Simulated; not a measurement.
**Debugging a many-body input for LuAlO3 (Pnma)**

What is wrong with this input for LuAlO3 (Pnma)?

Method: G0W0 on LDA, plane waves, PAW.

In doubt: one-shot GW on d or f shells is unsure, so the values of those runs are not to be relied on.

## 1. Starting point

It takes space group Pnma (No. 62, orthorhombic). The conventional cell has a = 5.362 Å, b = 7.360 Å, c = 5.120 Å, α = 90.00°, β = 90.00°, γ = 90.00°. Lu has 8 O at 2.19 to 2.59 Å nearest. Nearest to Al lie 6 O at 1.92 to 1.94 Å. O has 2 Al at 1.92 Å and 2 Lu at 2.19 to 2.25 Å nearest. Nearest to O lie 2 Al at 1.92 to 1.94 Å and 3 Lu at 2.23 to 2.59 Å. Farther neighbours and most contacts between anions are not listed.

The cell and positions are those that the Materials Project relaxed with its own functionals (PBE, PBE+U or r2SCAN), kept fixed. Spin-orbit coupling is left out unless a step names it. The default PAW set here is soft_2. Its files were made with PBE.

## 2. First try

The input, input.yaml:

```yaml
crystal:
  lattice:
    - [5.361787, 0.0, 0.0]
    - [0.0, 7.36044, 0.0]
    - [0.0, 0.0, 5.119996]
  atoms:
    - { symbol: Lu, position: [0.936424, 0.75, 0.017124] }
    - { symbol: Lu, position: [0.436424, 0.75, 0.482876] }
    - { symbol: Lu, position: [0.563576, 0.25, 0.517124] }
    - { symbol: Lu, position: [0.063576, 0.25, 0.982876] }
    - { symbol: Al, position: [0.5, 0.0, 0.0] }
    - { symbol: Al, position: [0.5, 0.5, 0.0] }
    - { symbol: Al, position: [0.0, 0.0, 0.5] }
    - { symbol: Al, position: [0.0, 0.5, 0.5] }
    - { symbol: O, position: [0.46717, 0.25, 0.102102] }
    - { symbol: O, position: [0.200364, 0.552919, 0.198775] }
    - { symbol: O, position: [0.200364, 0.947081, 0.198775] }
    - { symbol: O, position: [0.700364, 0.947081, 0.301225] }
    - { symbol: O, position: [0.700364, 0.552919, 0.301225] }
    - { symbol: O, position: [0.96717, 0.25, 0.397898] }
    - { symbol: O, position: [0.03283, 0.75, 0.602102] }
    - { symbol: O, position: [0.299636, 0.052919, 0.698775] }
    - { symbol: O, position: [0.299636, 0.447081, 0.698775] }
    - { symbol: O, position: [0.799636, 0.052919, 0.801225] }
    - { symbol: O, position: [0.799636, 0.447081, 0.801225] }
    - { symbol: O, position: [0.53283, 0.75, 0.897898] }
kpoints:
  mp_grid: { grid: [2, 2, 2] }
hamiltonian:
  xc: lda
scf:
  occupations: { method: fixed }
gw:
  n_empty_bands: 4
  ecut_chi: 40
  qp_bands: [v4, c4]
  qp_kpoints: band_edges
  screening: { model: contour_deformation }
```

On the command line:

```
dft run input.yaml --threads 24 --pin off --max-ram 82944MiB --backend cuda --events-out ev --progress --plain --runs-dir out --devices 1 --max-vram 78GiB
```

Numbers of over 12 decimals in the logs are rounded to 6 here.

The log of the run:

```text
GPUs: using 1 of 1 available (devices: 1).
Engine: dft, aarch64-unknown-linux-gnu
Pseudopotentials: kind: paw
Pseudopotential: Lu, paw, valence charge 25, recommended cutoff 420 eV (normal), Lu.paw
Pseudopotential: Al, paw, valence charge 3, recommended cutoff 420 eV (normal), Al.paw
Pseudopotential: O, paw, valence charge 6, recommended cutoff 420 eV (normal), O.paw
Functional definition: SPW92
  exchange = slater_x
  correlation = pw_c
[...]
Crystal: 20 atoms, lattice volume = 202.061 Å³
Basis set: ecut = 420 eV, 3969 PW (Γ)
Bands: 112, of which v1, the nominal top of the filled ones, is band 92 counted from 1 (91 counted from 0)
Symmetry: 8 space group operations
Space group: Pnma (ITA 62), of the structure as read, at distance tolerance 5.9e-5 Å
k-points: 8
Non-local potential: Lu, projectors of the file, l = 0: 3, l = 1: 2, l = 2: 2, l = 3: 3
Non-local potential: Al, projectors of the file, l = 0: 2, l = 1: 2, l = 2: 1
Non-local potential: O, projectors of the file, l = 0: 2, l = 1: 2, l = 2: 1
PAW form: soft (Blöchl's): semilocal exchange-correlation on the pseudo side does not see the compensation charge
PAW frozen core: Lu, regenerated for the run's functional, and the local potential with it (the file was generated under x = pbe(κ = 0.804, μ = 0.219515), c = pbe(β = 0.066725))
PAW frozen core: Al, regenerated for the run's functional, and the local potential with it (the file was generated under x = pbe(κ = 0.804, μ = 0.219515), c = pbe(β = 0.066725))
PAW frozen core: O, regenerated for the run's functional, and the local potential with it (the file was generated under x = pbe(κ = 0.804, μ = 0.219515), c = pbe(β = 0.066725))
PAW one-centre angular grid: Lu, 590 points (default); XC on 64 Gauss nodes
PAW one-centre angular grid: Al, 110 points (default); XC on 64 Gauss nodes
PAW one-centre angular grid: O, 110 points (default); XC on 64 Gauss nodes
Initial density: superposition of atomic densities (neutral atoms: chi_scale 0, normalization atom), corrected by the library's trained network
Initial wavefunctions: pseudopotential atomic-orbital guess
[...]
Functional: x = slater, c = lda
SCF iter   1: F=—  HF=-66725.527532 eV  |F-HF|=—  |Δ(HF+E_count)|=         —  Δρ=1.91e-2  dr2=6.73e-1  ethr=1.77e-3  ⟨swp⟩=6.0  Hψ=3539  notcnv=0  defer=130
preconditioner: auto → Resta (q_TF=auto, 2.686 Å⁻¹)  ε∞=6.4  [insulator: Δε(μ)=5.439 eV  Ē_g=14.866 eV  n_scr=62 (ndim 8)  ℏωp=34.7 eV  f_vac=0.000  ε∞_Penn≈6.4]
SCF iter   2: F=—  HF=-66725.336685 eV  |F-HF|=—  |Δ(HF+E_count)|=   1.91e-1  Δρ=4.68e-3  dr2=2.15e-2  ethr=3.66e-4  ⟨swp⟩=3.6  Hψ=1772  notcnv=0  defer=140
SCF iter   3: F=—  HF=-66725.331329 eV  |F-HF|=—  |Δ(HF+E_count)|=   5.36e-3  Δρ=2.45e-3  dr2=7.34e-3  ethr=1.17e-5  ⟨swp⟩=2.9  Hψ=1388  notcnv=0  defer=140
SCF iter   4: F=—  HF=-66725.331133 eV  |F-HF|=—  |Δ(HF+E_count)|=   1.96e-4  Δρ=1.02e-3  dr2=1.38e-3  ethr=3.99e-6  ⟨swp⟩=4.0  Hψ=1923  notcnv=0  defer=140
SCF iter   5: F=—  HF=-66725.328979 eV  |F-HF|=—  |Δ(HF+E_count)|=   2.15e-3  Δρ=2.70e-4  dr2=9.21e-5  ethr=7.49e-7  ⟨swp⟩=3.0  Hψ=2234  notcnv=0  defer=140
SCF iter   6: F=—  HF=-66725.328972 eV  |F-HF|=—  |Δ(HF+E_count)|=   7.09e-6  Δρ=8.45e-5  dr2=1.56e-5  ethr=5.01e-8  ⟨swp⟩=2.2  Hψ=1652  notcnv=0  defer=132
SCF iter   7: F=—  HF=-66725.328966 eV  |F-HF|=—  |Δ(HF+E_count)|=   6.21e-6  Δρ=3.32e-5  dr2=1.81e-6  ethr=8.50e-9  ⟨swp⟩=2.6  Hψ=1897  notcnv=0  defer=135
SCF iter   8: F=—  HF=-66725.328966 eV  |F-HF|=—  |Δ(HF+E_count)|=   3.29e-7  Δρ=1.74e-5  dr2=5.35e-7  ethr=9.84e-10  ⟨swp⟩=3.4  Hψ=2099  notcnv=0  defer=135
SCF iter   9: F=-66725.328965 eV  HF=-66725.328965 eV  |F-HF|=4.84e-8  |Δ(HF+E_count)|=   1.48e-7  Δρ=4.82e-6  dr2=5.70e-8  ethr=5.43e-11  ⟨swp⟩=14.0  Hψ=6165  notcnv=0
SCF 1 converged in 9 iterations: F = -66725.328965 eV  dr2 = 5.70e-8
[...]
NSCF: frozen V_eff on 8 k-points
[...]
SCF converged after 9 iterations
[...]
1    89     11.0916   -30.4802     2.5775   -24.4855  0.8601     7.4084     7.6745  root ?
     1    90     11.0916   -30.4802     2.5775   -24.4855  0.8601     7.4084     7.6745  root ?
     1    91     11.3895   -31.8301     2.5920   -25.7314  0.8615     7.6065     7.8829  root ?
     1    92     11.3895   -31.8301     2.5920   -25.7314  0.8615     7.6065     7.8829  root ?
     1    93     17.7051    -9.5174    -1.9096   -15.7288  0.8946    22.3794    22.0068  root ?
     1    94     17.7051    -9.5174    -1.9096   -15.7288  0.8946    22.3794    22.0068  root ?
     1    95     18.3646   -10.1125    -1.6418   -16.4122  0.9141    23.4340    23.0225  root ?
     1    96     18.3646   -10.1125    -1.6418   -16.4122  0.9141    23.4340    23.0225  root ?
     2    89     11.2116   -30.1421     2.5389   -24.2561  0.8606     7.6148     7.8645  root ?
     2    90     11.2116   -30.1421     2.5389   -24.2561  0.8606     7.6148     7.8645  root ?
     2    91     11.2619   -31.4572     2.5773   -25.4031  0.8612     7.5132     7.7852  root ?
     2    92     11.2619   -31.4572     2.5773   -25.4031  0.8612     7.5132     7.7852  root ?
     2    93     17.8489   -10.1541    -1.5830   -16.3232  0.9149    22.8080    22.4350  root ?
     2    94     17.8489   -10.1541    -1.5830   -16.3232  0.9149    22.8080    22.4350  root ?
[...]
7    92     11.2172   -31.8854     2.7051   -25.6128  0.8565     7.3432     7.6497  root ?
     7    93     18.3251    -9.9904    -1.8939   -16.2611  0.8971    23.1042    22.7018  root ?
     7    94     18.3251    -9.9904    -1.8939   -16.2611  0.8971    23.1042    22.7018  root ?
     7    95     18.3251    -9.9904    -1.8939   -16.2611  0.8971    23.1042    22.7018  root ?
     7    96     18.3251    -9.9904    -1.8939   -16.2611  0.8971    23.1042    22.7018  root ?
```

Wall time 2.4 s (1 × NVIDIA GB200 (shared by 2 runs) with 24 threads of Arm Neoverse V2, shared host); peak memory 1.2 GiB; 6.5 s of CPU time.

Q: What is the fault?

The run ended normally, though the input holds a fault or crude settings.

The fault: four empty bands in G0W0. The sums over empty states are cut off almost at the gap, so screening and correlation are far from complete.

It printed a gap of 12.94 eV, which is an artefact of the settings.

## 3. A better input

G0W0 replaces the xc potential by the self-energy, built once from these orbitals. Only a window of levels is corrected, while the sums run over the empty bands that the input names.

Edit input.yaml of step 2 so:

```diff
@@ -27,3 +27,3 @@
 kpoints:
-  mp_grid: { grid: [2, 2, 2] }
+  mp_grid: { grid: [4, 2, 4] }
 hamiltonian:
@@ -33,4 +33,4 @@
 gw:
-  n_empty_bands: 4
-  ecut_chi: 40
+  n_empty_bands: 431
+  ecut_chi: 96
   qp_bands: [v4, c4]
```

The log of the run:

```text
GPUs: using 1 of 1 available (devices: 1).
[...]
Crystal: 20 atoms, lattice volume = 202.061 Å³
Basis set: ecut = 420 eV, 3969 PW (Γ)
Bands: 112, of which v1, the nominal top of the filled ones, is band 92 counted from 1 (91 counted from 0)
[... 1 set-up line as in the run before ...]
[...]
k-points: 18 of 32
[...]
SCF iter   1: F=—  HF=-66725.577460 eV  |F-HF|=—  |Δ(HF+E_count)|=         —  Δρ=1.93e-2  dr2=6.89e-1  ethr=1.77e-3  ⟨swp⟩=6.0  Hψ=8147  notcnv=0  defer=294
[...]
SCF iter   9: F=-66725.379414 eV  HF=-66725.379414 eV  |F-HF|=2.96e-8  |Δ(HF+E_count)|=   1.42e-7  Δρ=4.49e-6  dr2=4.91e-8  ethr=5.43e-11  ⟨swp⟩=13.7  Hψ=14619  notcnv=0
SCF 1 converged in 9 iterations: F = -66725.379414 eV  dr2 = 4.91e-8
[...]
NSCF: frozen V_eff on 18 k-points
[...]
SCF converged after 9 iterations
[...]
10    96     18.2433   -10.5549    -4.5409   -16.7218  0.8312    19.8899    19.8693  root
    11    89     11.1958   -31.1660     5.1782   -25.0513  0.7842    10.2511    10.2593  root
    11    90     11.1958   -31.1660     5.1782   -25.0513  0.7842    10.2511    10.2593  root
    11    91     11.2483   -32.3195     5.2312   -26.0954  0.7847    10.2462    10.2554  root
    11    92     11.2483   -32.3195     5.2312   -26.0954  0.7847    10.2462    10.2554  root
    11    93     17.9168    -9.7241    -4.5836   -15.8871  0.8333    19.5156    19.4961  root
    11    94     17.9168    -9.7241    -4.5836   -15.8871  0.8333    19.5156    19.4961  root
    11    95     18.1037   -10.4856    -4.5303   -16.6359  0.8320    19.7440    19.7237  root
[...]
17    93     18.3250   -10.0251    -4.6232   -16.2607  0.8295    19.9588    19.9374  root
    17    94     18.3250   -10.0251    -4.6232   -16.2607  0.8295    19.9588    19.9374  root
    17    95     18.3250   -10.0251    -4.6232   -16.2607  0.8295    19.9588    19.9374  root
    17    96     18.3250   -10.0251    -4.6232   -16.2607  0.8295    19.9588    19.9374  root
```

The job ended after 18 s (1 × NVIDIA GB200 (shared by 2 runs) with 24 threads; peak memory 2.5 GiB).

Numbers from this step:

- bands summed: 523
- RPA ε∞ on this mesh (eigenvalues): 3.954, 4.052, 4.122
- plane waves in the screening matrix: 415
- q-points in the mesh: 32
- G0W0 gap on the mesh: 7.637 eV
- k of the valence top: 0, 0, 0
- k of the conduction bottom: 0, 0, 0
- starting gap on the mesh: 5.618 eV
- Z at the valence top: 0.7870
- Z at the conduction bottom: 0.8381
- least direct G0W0 gap on the computed points: 7.637 eV

The gap on the mesh goes from 5.62 eV to 7.64 eV, a correction of +2.02 eV. Between the two edge states, bare exchange in place of the xc potential would open the gap by 10.92 eV, and correlation takes back 8.90 eV.

## 4. Summary of results

| Quantity | Value |
| --- | --- |
| first try | converged after 2.4 s |
| better run | G0W0 gap on the mesh 7.64 eV (4×2×4 mesh, 431 empty bands, screening to 96 eV) |

What this shows: The second run differs in: mesh, empty bands and screening cutoff (eV). Bands and cutoff are finite, so the gap is not at the basis limit. The miss can reach some tenths of an eV and take either sign; the mesh is an error of its own. The 4×2×4 mesh is coarse for this cell (its supercell is 15 Å along the shortest edge). The RPA ε∞ on it, from the LDA start, is 3.95, 4.05 and 4.12; such meshes misread the long-range screening, most where the gap is narrow. The many-body steps are scalar-relativistic: spin-orbit coupling is not in them.

[Paths, hosts, dates, memory and timing lines, banners, echoed tables and standing remarks are left out of the program output.]

[Logs are printed without paths, hosts, clocks, repeated set-up lines and the standing remarks that a program may print on its own settings, such as how far it seeks lower states.]

[Runs of the session that timed out or met a known fault of the program may be left out.]

[Cells called generated may have been cut or substituted from an entry of the Crystallography Open Database or the Materials Project.]

[Hosts, paths, dates, database ids (printed as entryN), source tags and the programs' standing remarks are cut or masked in the printed files.]
